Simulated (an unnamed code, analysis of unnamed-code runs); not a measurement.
# TaAlO4 (C2/m), V_O hop (2.5 Å): barriers by charge state

Aim: compare the barrier of one jump in TaAlO4 (C2/m) across charge states. The case: V_O hop (2.5 Å), in a cell of 48 host atoms with 1 O taken out.

Calculated with analysis of the unnamed code runs 0.2.0; migration barriers of one hop by charge state from climbing-image bands, LDA; no image-charge correction, which largely cancels along a path.

**1. Set-up**

The cell holds 47 atoms: 8 Ta, 8 Al and 31 O. Its edges and angles: a = 7.420 Å, b = 11.800 Å, c = 12.622 Å, α = 35.2°, β = 95.8°, γ = 78.5°. It derives from TaAlO4 (space group C2/m). Nearest the centre at fractional (0.500, 0.500, 0.500): O30 at 1.26 Å, Ta6 at 1.63 Å, Ta3 at 1.64 Å, O24 at 2.60 Å, O21 at 2.60 Å, O17 at 2.60 Å, O20 at 2.60 Å, Al10 at 2.97 Å.

Coordinates:

```xyz
47
Lattice="-1.9514 3.7499 6.0986 10.1004 0.0000 6.1006 12.0518 3.7499 0.0020" Properties=species:S:1:pos:R:3 pbc="T T T"
Ta    6.8499    1.8750    1.4160
Ta   12.8758    3.7499    1.4170
Ta   10.9244    3.7499    7.5156
Ta   16.9503    5.6249    7.5166
Ta    3.2505    1.8750    4.6846
Ta    9.2763    3.7499    4.6856
Ta    7.3249    3.7499   10.7842
Ta   13.3508    5.6249   10.7852
Al    6.8441    1.8750    5.0082
Al   12.8700    3.7499    5.0092
Al    0.8183    3.7499    5.0071
Al    6.8441    5.6249    5.0082
Al   13.3566    1.8750    7.1930
Al   19.3825    3.7499    7.1941
Al    7.3307    3.7499    7.1920
Al   13.3566    5.6249    7.1930
O    11.4182    1.8750    7.3326
O    17.4441    3.7499    7.3336
O     5.3924    3.7499    7.3316
O    11.4182    5.6249    7.3326
O     8.7825    1.8750    4.8686
O    14.8084    3.7499    4.8696
O     2.7566    3.7499    4.8676
O     8.7825    5.6249    4.8686
O     5.0328    1.8750    5.2826
O     9.1073    3.7499   11.3822
O    15.1332    5.6249   11.3832
O     5.0676    1.8750    0.8180
O    11.0935    3.7499    0.8190
O     9.1421    3.7499    6.9176
O    15.1680    5.6249    6.9186
O     3.3979    1.8750    2.8896
O     9.4238    3.7499    2.8906
O     7.4724    3.7499    8.9891
O    13.4983    5.6249    8.9902
O     6.7025    1.8750    3.2110
O    12.7284    3.7499    3.2120
O    10.7770    3.7499    9.3106
O    16.8029    5.6249    9.3116
O    13.2386    1.8750    5.2341
O    19.2645    3.7499    5.2351
O     7.2127    3.7499    5.2331
O    13.2386    5.6249    5.2341
O     6.9622    1.8750    6.9671
O    12.9881    3.7499    6.9681
O     0.9363    3.7499    6.9661
O     6.9622    5.6249    6.9671
```

The cell's shortest repeat is 7.4 Å.

**2. The bands**

Climbing-image bands with the unnamed code at the zone centre alone, on 4 threads of Arm Neoverse V2, shared host:

| charge | moment (μB) | images | iterations | energies along the band (eV) | time |
| --- | --- | --- | --- | --- | --- |
| +2 | 0 | 5 | 6 | 0.00, 0.07, 0.15, 0.19, 0.15, 0.07, 0.00 | 2.1 min |
| 0 | 0 | 5 | 8 | 0.00, 0.56, 2.30, 3.24, 2.30, 0.55, 0.00 | 2.7 min |
| +1 | 1 | 5 | 19 | 0.00, 0.55, 1.38, 1.41, 1.28, 0.41, 0.00 | 13 min |

**3. Barriers and rates**

Arrhenius rates with an assumed prefactor of 1e13 per second. The hop rate by temperature:

| temperature (K) | charge +2 (1/s) | charge +0 (1/s) | charge +1, moment 1 (1/s) |
| --- | --- | --- | --- |
| 200 | 1.7e8 | 1.9e-69 | 3.4e-23 |
| 300 | 6.7e9 | 3.3e-42 | 2.2e-11 |
| 400 | 4.2e10 | 1.4e-28 | 1.8e-5 |
| 600 | 2.6e11 | 5.8e-15 | 15.0 |
| 800 | 6.5e11 | 3.7e-8 | 13548 |
| 1000 | 1.1e12 | 4.5e-4 | 8.0e5 |

**4. What came out**

```json
{
  "barrier at charge plus 2": "0.19 eV",
  "barrier at charge 0": "3.24 eV",
  "barrier at charge plus 1, 1 μB": "1.41 eV"
}
```

In words: The barrier is lowest at charge +2 (0.19 eV) and highest at 0 (3.24 eV). No image-charge correction is applied. The order of the top as a saddle was not checked for all atoms, so a bent path could be lower. What this leaves open: sampling at the zone centre alone can move energies of charged and open-shell states by tenths of an eV or more in cells of this size; periodic copies of the defect are only 7.4 Å apart; spin–orbit coupling, which can matter with heavy atoms, is left out.

[Logs are printed without paths, hosts, clocks, repeated set-up lines and the standing remarks that a program may print on its own settings, such as how far it seeks lower states.]

[Hosts, paths, dates, database ids (printed as entryN), source tags and the programs' standing remarks are cut or masked in the printed files.]
